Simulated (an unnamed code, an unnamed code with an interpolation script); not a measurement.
**Sr2H6Ru (Fm-3m): what limits a Wannier interpolation of GW**

How do the Wannier model and the GW settings move the interpolated bands of Sr2H6Ru (Fm-3m)?

Calculated with the unnamed code; maximally localised Wannier functions, LDA, plane waves, PAW; PAW set soft_1.

**1. The structure**

It takes space group Fm-3m (No. 225, cubic). The conventional cell has a = 7.600 Å, b = 7.600 Å, c = 7.600 Å, α = 90.00°, β = 90.00°, γ = 90.00°. Sr has 12 H at 2.69 Å nearest. Nearest to H lie 1 Ru at 1.69 Å and 4 H at 2.40 Å and 4 Sr at 2.69 Å. Ru has 6 H at 1.69 Å nearest. Farther neighbours are not listed.

The cell and positions come from the Crystallography Open Database and are kept as given unless a step says otherwise.

**2. Wannier model on 8×8×8**

Localised functions give a small Hamiltonian that interpolates between mesh points at no cost.

The input, input.yaml:

```yaml
crystal:
  lattice:
    - [0.0, 3.8, 3.8]
    - [3.8, 0.0, 3.8]
    - [3.8, 3.8, 0.0]
  atoms:
    - { symbol: Sr, position: [0.25, 0.25, 0.25] }
    - { symbol: Sr, position: [0.75, 0.75, 0.75] }
    - { symbol: H, position: [0.777, 0.223, 0.223] }
    - { symbol: H, position: [0.223, 0.777, 0.223] }
    - { symbol: H, position: [0.223, 0.777, 0.777] }
    - { symbol: H, position: [0.777, 0.223, 0.777] }
    - { symbol: H, position: [0.223, 0.223, 0.777] }
    - { symbol: H, position: [0.777, 0.777, 0.223] }
    - { symbol: Ru, position: [0.0, 0.0, 0.0] }
kpoints:
  mp_grid: { grid: [4, 4, 4] }
hamiltonian:
  xc: lda
  pseudopotentials: { kind: paw, paw: { folder: soft_1 }, xc_functional: pbe }
scf:
  occupations: { method: fixed }
  n_extra_bands: 58
output:
  wannier:
    kmesh: [8, 8, 8]
    projections: [{ species: H, l: s, shell: 1 }, { species: Ru, l: d, shell: 4 }]
    minimise: true
    write_hr: true
    seedname: w
    conv_tol: 1.0e-06
    max_iter: 20000
    stability_check: false
    disentanglement:
      window: [0.24, 15.76]
      frozen_window: [0.24, 9.66]
      conv_tol: 1.0e-08
```

Run with:

```console
dft run input.yaml --threads 8 --pin off --max-ram 18432MiB --backend cpu --events-out ev --progress --plain --runs-dir out
```

Numbers of over 12 decimals in the logs are rounded to 6 here.

The log of the run:

```text
scf.n_extra_bands = 58 over 21 filled bands (N_el = 42.0): the run solves 79 bands
Engine: dft, x86_64-unknown-linux-gnu
Pseudopotentials: kind: paw
Pseudopotential: Sr, paw, valence charge 10, recommended cutoff 420 eV (normal), soft_1/Sr.paw
Pseudopotential: H, paw, valence charge 1, recommended cutoff 420 eV (normal), soft_1/H.paw
Pseudopotential: Ru, paw, valence charge 16, recommended cutoff 420 eV (normal), soft_1/Ru.paw
Functional definition: SPW92
  exchange = slater_x
  correlation = pw_c
Crystal: 9 atoms, lattice volume = 109.744 Å³
Basis set: ecut = 420 eV, 2109 PW (Γ)
Bands: 79, of which v1, the nominal top of the filled ones, is band 21 counted from 1 (20 counted from 0)
Symmetry: 48 space group operations
Space group: Fm-3m (ITA 225), of the structure as read, at distance tolerance 4.8e-5 Å
k-points: 8 of 64
Non-local potential: Sr, projectors of the file, l = 0: 3, l = 1: 2, l = 2: 2
Non-local potential: H, projectors of the file, l = 0: 2, l = 1: 1
Non-local potential: Ru, projectors of the file, l = 0: 3, l = 1: 2, l = 2: 2, l = 3: 1
PAW form: soft (Blöchl's): semilocal exchange-correlation on the pseudo side does not see the compensation charge
PAW frozen core: Sr, regenerated for the run's functional, and the local potential with it (the file was generated under x = pbe(κ = 0.804, μ = 0.219515), c = pbe(β = 0.066725))
PAW frozen core: Ru, regenerated for the run's functional, and the local potential with it (the file was generated under x = pbe(κ = 0.804, μ = 0.219515), c = pbe(β = 0.066725))
PAW one-centre angular grid: Sr, 110 points (default); XC on 64 Gauss nodes
PAW one-centre angular grid: H, 110 points (default); XC on 64 Gauss nodes
PAW one-centre angular grid: Ru, 590 points (default); XC on 64 Gauss nodes
Initial density: superposition of atomic densities (chi_scale 0.1, normalization cell, long waves kept (reshape's long-wave potential 0.00 eV rms))
Initial wavefunctions: pseudopotential atomic-orbital guess
Functional: x = slater, c = lda
SCF iter   1: F=—  HF=-12754.011437 eV  |F-HF|=—  |Δ(HF+E_count)|=         —  Δρ=1.58e-1  dr2=4.22e1  ethr=3.10e-3  ⟨swp⟩=4.2  Hψ=2350  notcnv=0  defer=429
preconditioner: auto → none  [insulator: Δε(μ)=0.967 eV  Ē_g=25.422 eV  n_scr=14 (ndim 8)  ℏωp=19.4 eV  f_vac=0.000  ε∞_Penn≈1.6]
SCF iter   2: F=—  HF=-12767.473098 eV  |F-HF|=—  |Δ(HF+E_count)|=    1.35e1  Δρ=2.11e-1  dr2=9.33e1  ethr=3.10e-3  ⟨swp⟩=4.0  Hψ=1061  notcnv=0  defer=448
SCF iter   3: F=—  HF=-12749.950566 eV  |F-HF|=—  |Δ(HF+E_count)|=    1.75e1  Δρ=8.46e-2  dr2=1.76e1  ethr=3.10e-3  ⟨swp⟩=3.0  Hψ=965  notcnv=0  defer=415
SCF iter   4: F=—  HF=-12748.056143 eV  |F-HF|=—  |Δ(HF+E_count)|=    1.89e0  Δρ=5.68e-2  dr2=9.17e0  ethr=3.10e-3  ⟨swp⟩=2.0  Hψ=824  notcnv=0  defer=428
SCF iter   5: F=—  HF=-12747.269953 eV  |F-HF|=—  |Δ(HF+E_count)|=   7.86e-1  Δρ=3.80e-2  dr2=4.23e0  ethr=3.10e-3  ⟨swp⟩=1.0  Hψ=728  notcnv=0  defer=415
SCF iter   6: F=—  HF=-12746.591230 eV  |F-HF|=—  |Δ(HF+E_count)|=   6.79e-1  Δρ=8.02e-3  dr2=1.82e-1  ethr=3.10e-3  ⟨swp⟩=1.9  Hψ=359  notcnv=0  defer=440
SCF iter   7: F=—  HF=-12746.560296 eV  |F-HF|=—  |Δ(HF+E_count)|=   3.09e-2  Δρ=1.12e-3  dr2=3.29e-3  ethr=4.32e-4  ⟨swp⟩=1.6  Hψ=674  notcnv=0  defer=440
SCF iter   8: F=—  HF=-12746.559819 eV  |F-HF|=—  |Δ(HF+E_count)|=   4.78e-4  Δρ=1.92e-4  dr2=8.94e-5  ethr=7.83e-6  ⟨swp⟩=2.0  Hψ=281  notcnv=0  defer=447
SCF iter   9: F=—  HF=-12746.559818 eV  |F-HF|=—  |Δ(HF+E_count)|=   5.03e-7  Δρ=5.26e-5  dr2=6.51e-6  ethr=2.13e-7  ⟨swp⟩=2.2  Hψ=299  notcnv=0  defer=413
SCF iter  10: F=—  HF=-12746.559817 eV  |F-HF|=—  |Δ(HF+E_count)|=   7.57e-7  Δρ=8.23e-6  dr2=1.16e-7  ethr=1.55e-8  ⟨swp⟩=1.9  Hψ=331  notcnv=0  defer=413
SCF iter  11: F=-12746.559817 eV  HF=-12746.559817 eV  |F-HF|=2.33e-10  |Δ(HF+E_count)|=   1.21e-9  Δρ=8.93e-7  dr2=3.98e-10  ethr=2.38e-10  ⟨swp⟩=14.0  Hψ=5540  notcnv=0
SCF 1 converged in 11 iterations: F = -12746.559817 eV  dr2 = 3.98e-10
[...]
NSCF: frozen V_eff on 32 k-points
the Wannier pass solved 32 of the 512 points of its mesh, and has the states at the others by symmetry: states obtained by the crystal's operations at points that were solved too leave a residual of 6.81e-13 eV (read by the count's bands and the next), within 5.56e-6 eV
SCF converged after 11 iterations
Free energy (F): -12746.559817 eV
Harris-Foulkes:  -12746.559817 eV  (|F-HF|=2.33e-10)
Internal energy: -12746.559817 eV  (E = F + TS)
E sigma→0 (E₀):  -12746.559817 eV
Fermi energy:    6.366810 eV
--- Per-component energies (eV) ---
  E_band       = -477.197660
  E_kinetic    = 1008.529056
  E_local      = -4023.820649  (includes V_loc(G=0)·N_el)
  E_nonlocal   = 894.738445
  E_hartree    = 1312.192227
  E_xc         = -571.135290
  E_vxc        = -597.393906  (∫ρ·V_xc dr)
  E_paw        = -8570.791939  (= ΣΔE_a)
  E_vpaw       = -383.630465  (= ΣTr[D̂ρ^β])
  E_aug_tail   = -0.004697  (compensation charges beyond the density's cutoff)
  E_ewald      = -2797.426925
  E_core_change = 1.159954  (= ΣΔE_core)
  E_smearing   = -0.000000  (= −TS)
  E_closure    = -0.000000  (closes the sum)
  Σ components = -12746.559817   (vs F -12746.559817, Δ=0.00e0)
--- Band table (eV; the first three rows and the last of 8) ---
  k-point 0: bands = [... 17 lower, 4.2736, 6.3668, 6.3668, 6.3668, 10.0816, 10.0816, 11.0585, 13.7536, ... 54 higher]
  k-point 1: bands = [... 17 lower, 4.6281, 6.2144, 6.3312, 6.3312, 10.0583, 10.0583, 11.5759, 11.8862, ... 54 higher]
  k-point 2: bands = [... 17 lower, 5.0232, 6.0499, 6.2838, 6.2838, 10.1422, 10.1422, 10.4082, 11.2477, ... 54 higher]
  k-point 7: bands = [... 17 lower, 4.9579, 6.1871, 6.1871, 6.3167, 8.8416, 10.3054, 10.3054, 10.4988, ... 54 higher]
Wannier search: line search 1 of at most 20000: gauge-dependent spread (as the search counts it) 2.6180394 Å², largest recent change 5.5e-2 Å² against conv_tol 1.0e-6 Å², 0 stops escaped
```

Run time: 5.6 s. Hardware: 8 threads of AMD EPYC 9B45 (Zen 5), shared host; peak memory 2 GiB.

Numbers from this step:

```
gauge-invariant spread     : 23.18 Å²
diagonal spread            : 0.002020 Å²
off-diagonal spread        : 2.431 Å²
total spread               : 25.61 Å²
least projectability       : 0.4284
localisation steps         : 68
disentanglement steps      : 110
r.m.s. interpolation error : 0.002973 eV
r.m.s. error near the gap  : 0.004008 eV
```

Near the gap the model misses directly solved bands by 4.0 meV r.m.s. and by 37 meV at most in the window tested. This tests the starting bands, not the corrections carried with them.

**3. Wannier model on 4×4×4**

Edit input.yaml of step 2 so:

```diff
@@ -25,3 +25,3 @@
   wannier:
-    kmesh: [8, 8, 8]
+    kmesh: [4, 4, 4]
     projections: [{ species: H, l: s, shell: 1 }, { species: Ru, l: d, shell: 4 }]
```

The log of the run:

```text
[...]
Crystal: 9 atoms, lattice volume = 109.744 Å³
Basis set: ecut = 420 eV, 2109 PW (Γ)
Bands: 79, of which v1, the nominal top of the filled ones, is band 21 counted from 1 (20 counted from 0)
Symmetry: 48 space group operations
[...]
k-points: 8 of 64
[...]
SCF iter   1: F=—  HF=-12754.011437 eV  |F-HF|=—  |Δ(HF+E_count)|=         —  Δρ=1.58e-1  dr2=4.22e1  ethr=3.10e-3  ⟨swp⟩=4.2  Hψ=2350  notcnv=0  defer=429
[...]
SCF iter  11: F=-12746.559817 eV  HF=-12746.559817 eV  |F-HF|=2.33e-10  |Δ(HF+E_count)|=   1.21e-9  Δρ=8.93e-7  dr2=3.98e-10  ethr=2.38e-10  ⟨swp⟩=14.0  Hψ=5540  notcnv=0
SCF 1 converged in 11 iterations: F = -12746.559817 eV  dr2 = 3.98e-10
[...]
NSCF: frozen V_eff on 11 k-points
[...]
SCF converged after 11 iterations
Free energy (F): -12746.559817 eV
[...]
Internal energy: -12746.559817 eV  (E = F + TS)
E sigma→0 (E₀):  -12746.559817 eV
Fermi energy:    6.366810 eV
[...]
--- Band table (eV; the first three rows and the last of 8) ---
  k-point 0: bands = [... 17 lower, 4.2736, 6.3668, 6.3668, 6.3668, 10.0816, 10.0816, 11.0585, 13.7536, ... 54 higher]
  k-point 1: bands = [... 17 lower, 4.6281, 6.2144, 6.3312, 6.3312, 10.0583, 10.0583, 11.5759, 11.8862, ... 54 higher]
  k-point 2: bands = [... 17 lower, 5.0232, 6.0499, 6.2838, 6.2838, 10.1422, 10.1422, 10.4082, 11.2477, ... 54 higher]
  k-point 7: bands = [... 17 lower, 4.9579, 6.1871, 6.1871, 6.3167, 8.8416, 10.3054, 10.3054, 10.4988, ... 54 higher]
[...]
```

Run time: 1.2 s. Hardware: 8 threads; peak memory 0.67 GiB; 5.9 s of CPU time.

This step gave:

```yaml
gauge_invariant_spread: 20.09 Å²
diagonal_spread: 0.001477 Å²
off_diagonal_spread: 2.294 Å²
total_spread: 22.39 Å²
least_projectability: 0.4284
localisation_steps: 18
disentanglement_steps: 38
r_m_s_interpolation_error: 0.02085 eV
r_m_s_error_near_the_gap: 0.02769 eV
```

Near the gap the model misses directly solved bands by 27.7 meV r.m.s. and by 242 meV at most in the window tested. This tests the starting bands, not the corrections carried with them.

Frozen up to 3.29 eV; above it the model need not follow the bands. The electronic bands at the labelled points (eV, zero at the valence-band top; v1 is the highest filled band, c1 the lowest empty one):

| point | v4 | v3 | v2 | v1 | c1 | c2 |
| --- | --- | --- | --- | --- | --- | --- |
| Γ | -2.09 | 0.00 | 0.00 | 0.00 | 4.68 | 4.68 |
| halfway | -1.75 | -0.27 | -0.02 | -0.02 | 3.10 | 5.43 |
| X | -1.35 | -0.62 | -0.06 | -0.06 | 2.09 | 6.46 |
| halfway | -1.33 | -0.49 | -0.07 | -0.06 | 2.15 | 6.11 |
| U | -1.28 | -0.32 | -0.08 | -0.08 | 2.27 | 5.30 |
| jump to K | -1.28 | -0.32 | -0.08 | -0.08 | 2.27 | 5.30 |
| halfway | -1.58 | -0.20 | -0.06 | -0.04 | 3.86 | 4.02 |
| Γ | -2.09 | 0.00 | 0.00 | 0.00 | 4.68 | 4.68 |
| halfway | -1.74 | -0.15 | -0.04 | -0.04 | 4.24 | 4.24 |
| L | -1.34 | -0.32 | -0.08 | -0.08 | 4.11 | 4.11 |
| halfway | -1.29 | -0.21 | -0.13 | -0.08 | 2.93 | 4.44 |
| W | -1.41 | -0.18 | -0.18 | -0.05 | 2.47 | 4.99 |
| halfway | -1.38 | -0.41 | -0.08 | -0.06 | 2.22 | 5.80 |
| X | -1.35 | -0.62 | -0.06 | -0.06 | 2.09 | 6.46 |

The same for Kohn-Sham, solved directly:

| point | v4 | v3 | v2 | v1 | c1 | c2 |
| --- | --- | --- | --- | --- | --- | --- |
| Γ | -2.09 | 0.00 | 0.00 | 0.00 | 3.71 | 3.71 |
| X | -1.35 | -0.62 | -0.06 | -0.06 | 2.09 | 3.38 |
| U | -1.25 | -0.31 | -0.08 | -0.08 | 2.40 | 3.78 |
| K | -1.25 | -0.31 | -0.08 | -0.08 | 2.40 | 3.78 |
| Γ | -2.09 | 0.00 | 0.00 | 0.00 | 3.71 | 3.71 |
| L | -1.34 | -0.32 | -0.08 | -0.08 | 3.78 | 3.78 |
| W | -1.41 | -0.18 | -0.18 | -0.05 | 2.47 | 3.94 |
| X | -1.35 | -0.62 | -0.06 | -0.06 | 2.09 | 3.38 |

**4. A faulty Wannier input**

Edit input.yaml of step 3 so:

```diff
@@ -34,4 +34,4 @@
     disentanglement:
-      window: [0.24, 15.76]
-      frozen_window: [0.24, 9.66]
+      window: [0.24, 8.46]
+      frozen_window: [0.24, 8.26]
       conv_tol: 1.0e-08
```

The log of the run:

```text
scf.n_extra_bands = 58 over 21 filled bands (N_el = 42.0): the run solves 79 bands
Engine: dft, x86_64-unknown-linux-gnu
Pseudopotentials: kind: paw
Pseudopotential: Sr, paw, valence charge 10, recommended cutoff 420 eV (normal), soft_1/Sr.paw
Pseudopotential: H, paw, valence charge 1, recommended cutoff 420 eV (normal), soft_1/H.paw
Pseudopotential: Ru, paw, valence charge 16, recommended cutoff 420 eV (normal), soft_1/Ru.paw
Functional definition: SPW92
  exchange = slater_x
  correlation = pw_c
Crystal: 9 atoms, lattice volume = 109.744 Å³
Basis set: ecut = 420 eV, 2109 PW (Γ)
Bands: 79, of which v1, the nominal top of the filled ones, is band 21 counted from 1 (20 counted from 0)
Symmetry: 48 space group operations
Space group: Fm-3m (ITA 225), of the structure as read, at distance tolerance 4.8e-5 Å
k-points: 8 of 64
Non-local potential: Sr, projectors of the file, l = 0: 3, l = 1: 2, l = 2: 2
Non-local potential: H, projectors of the file, l = 0: 2, l = 1: 1
Non-local potential: Ru, projectors of the file, l = 0: 3, l = 1: 2, l = 2: 2, l = 3: 1
PAW form: soft (Blöchl's): semilocal exchange-correlation on the pseudo side does not see the compensation charge
PAW frozen core: Sr, regenerated for the run's functional, and the local potential with it (the file was generated under x = pbe(κ = 0.804, μ = 0.219515), c = pbe(β = 0.066725))
PAW frozen core: Ru, regenerated for the run's functional, and the local potential with it (the file was generated under x = pbe(κ = 0.804, μ = 0.219515), c = pbe(β = 0.066725))
PAW one-centre angular grid: Sr, 110 points (default); XC on 64 Gauss nodes
[...]
NSCF: frozen V_eff on 11 k-points
the Wannier pass solved 11 of the 64 points of its mesh, and has the states at the others by symmetry: states obtained by the crystal's operations at points that were solved too leave a residual of 4.94e-13 eV (read by the count's bands and the next), within 6.67e-6 eV
SCF converged after 11 iterations
Free energy (F): -12746.559817 eV
Harris-Foulkes:  -12746.559817 eV  (|F-HF|=2.33e-10)
Internal energy: -12746.559817 eV  (E = F + TS)
E sigma→0 (E₀):  -12746.559817 eV
Fermi energy:    6.366810 eV
--- Per-component energies (eV) ---
  E_band       = -477.197660
  E_kinetic    = 1008.529056
  E_local      = -4023.820649  (includes V_loc(G=0)·N_el)
  E_nonlocal   = 894.738445
  E_hartree    = 1312.192227
  E_xc         = -571.135290
  E_vxc        = -597.393906  (∫ρ·V_xc dr)
  E_paw        = -8570.791939  (= ΣΔE_a)
  E_vpaw       = -383.630465  (= ΣTr[D̂ρ^β])
  E_aug_tail   = -0.004697  (compensation charges beyond the density's cutoff)
  E_ewald      = -2797.426925
  E_core_change = 1.159954  (= ΣΔE_core)
  E_smearing   = -0.000000  (= −TS)
  E_closure    = -0.000000  (closes the sum)
  Σ components = -12746.559817   (vs F -12746.559817, Δ=0.00e0)
--- Band table (eV; the first three rows and the last of 8) ---
  k-point 0: bands = [... 17 lower, 4.2736, 6.3668, 6.3668, 6.3668, 10.0816, 10.0816, 11.0585, 13.7536, ... 54 higher]
  k-point 1: bands = [... 17 lower, 4.6281, 6.2144, 6.3312, 6.3312, 10.0583, 10.0583, 11.5759, 11.8862, ... 54 higher]
  k-point 2: bands = [... 17 lower, 5.0232, 6.0499, 6.2838, 6.2838, 10.1422, 10.1422, 10.4082, 11.2477, ... 54 higher]
  k-point 7: bands = [... 17 lower, 4.9579, 6.1871, 6.1871, 6.3167, 8.8416, 10.3054, 10.3054, 10.4988, ... 54 higher]
Error: output.wannier: at mesh point 0 (counted from 0) output.wannier.disentanglement.window holds 9 states for 11 functions, beside 0 of inner shells that are left out. Raise the window's top, and output.wannier.disentanglement.top_band where it is typed. No Wannier file is written
```

Elapsed: 0.9 s, on 8 threads; peak memory 0.66 GiB.

The self-consistent loop converged; the step after it was not made. The program's words: output.wannier: at mesh point 0 (counted from 0) output.wannier.disentanglement.window holds 9 states for 11 functions, beside 0 of inner shells that are left out. Raise the window's top, and output.wannier.disentanglement.top_band where it is typed. No Wannier file is written

The fault put into this input: an outer window with too few states.

**5. G0W0: 4×4×4 mesh, 457 empty bands, screening to 150 eV, PAW set soft_1 files**

G0W0 replaces the xc potential by the self-energy, built once from these orbitals. Only a window of levels is corrected, while the sums run over the empty bands that the input names.

This step: G0W0 on LDA, plane waves, PAW; PAW set soft_1.

input.yaml, the sections that differ from step 4:

```yaml
scf:
  occupations: { method: fixed }
gw:
  n_empty_bands: 457
  ecut_chi: 150.0
  qp_bands: [v9, c1]
  screening: { model: contour_deformation }
# crystal, kpoints, hamiltonian: as in step 4
# output: removed
```

The log of the run:

```text
[...]
Crystal: 9 atoms, lattice volume = 109.744 Å³
Basis set: ecut = 420 eV, 2109 PW (Γ)
Bands: 30, of which v1, the nominal top of the filled ones, is band 21 counted from 1 (20 counted from 0)
Symmetry: 48 space group operations
[...]
k-points: 8 of 64
[...]
0    20      6.3669   -25.2694     3.2672   -21.5864  0.7368     5.9479     5.9512  root
[...]
7    19      6.1872   -23.8521     3.0910   -20.3022  0.7393     5.7243     5.7283  root
     7    20      6.1872   -23.8521     3.0910   -20.3022  0.7393     5.7243     5.7283  root
     7    21      6.3168   -25.0173     3.2324   -21.3877  0.7358     5.9166     5.9196  root
     7    22      8.8417   -10.1486    -3.9386   -14.9633  0.7964     9.7267     9.7178  root
[key lines of the parts left out:]
SCF converged after 11 iterations
Free energy (F): -12746.559817 eV
Fermi energy:    6.366921 eV
```

Run time: 36 s. Hardware: 8 threads; peak memory 2.9 GiB.

The G0W0 gap on the mesh is 3.420 eV.

(Part 1 of 2 ends here.)

[Paths, hosts, dates, memory and timing lines, banners, echoed tables and standing remarks are left out of the program output.]

[Logs are printed without paths, hosts, clocks, repeated set-up lines and the standing remarks that a program may print on its own settings, such as how far it seeks lower states.]

[Runs of the session that timed out or met a known fault of the program may be left out.]

[Hosts, paths, dates, database ids (printed as entryN), source tags and the programs' standing remarks are cut or masked in the printed files.]
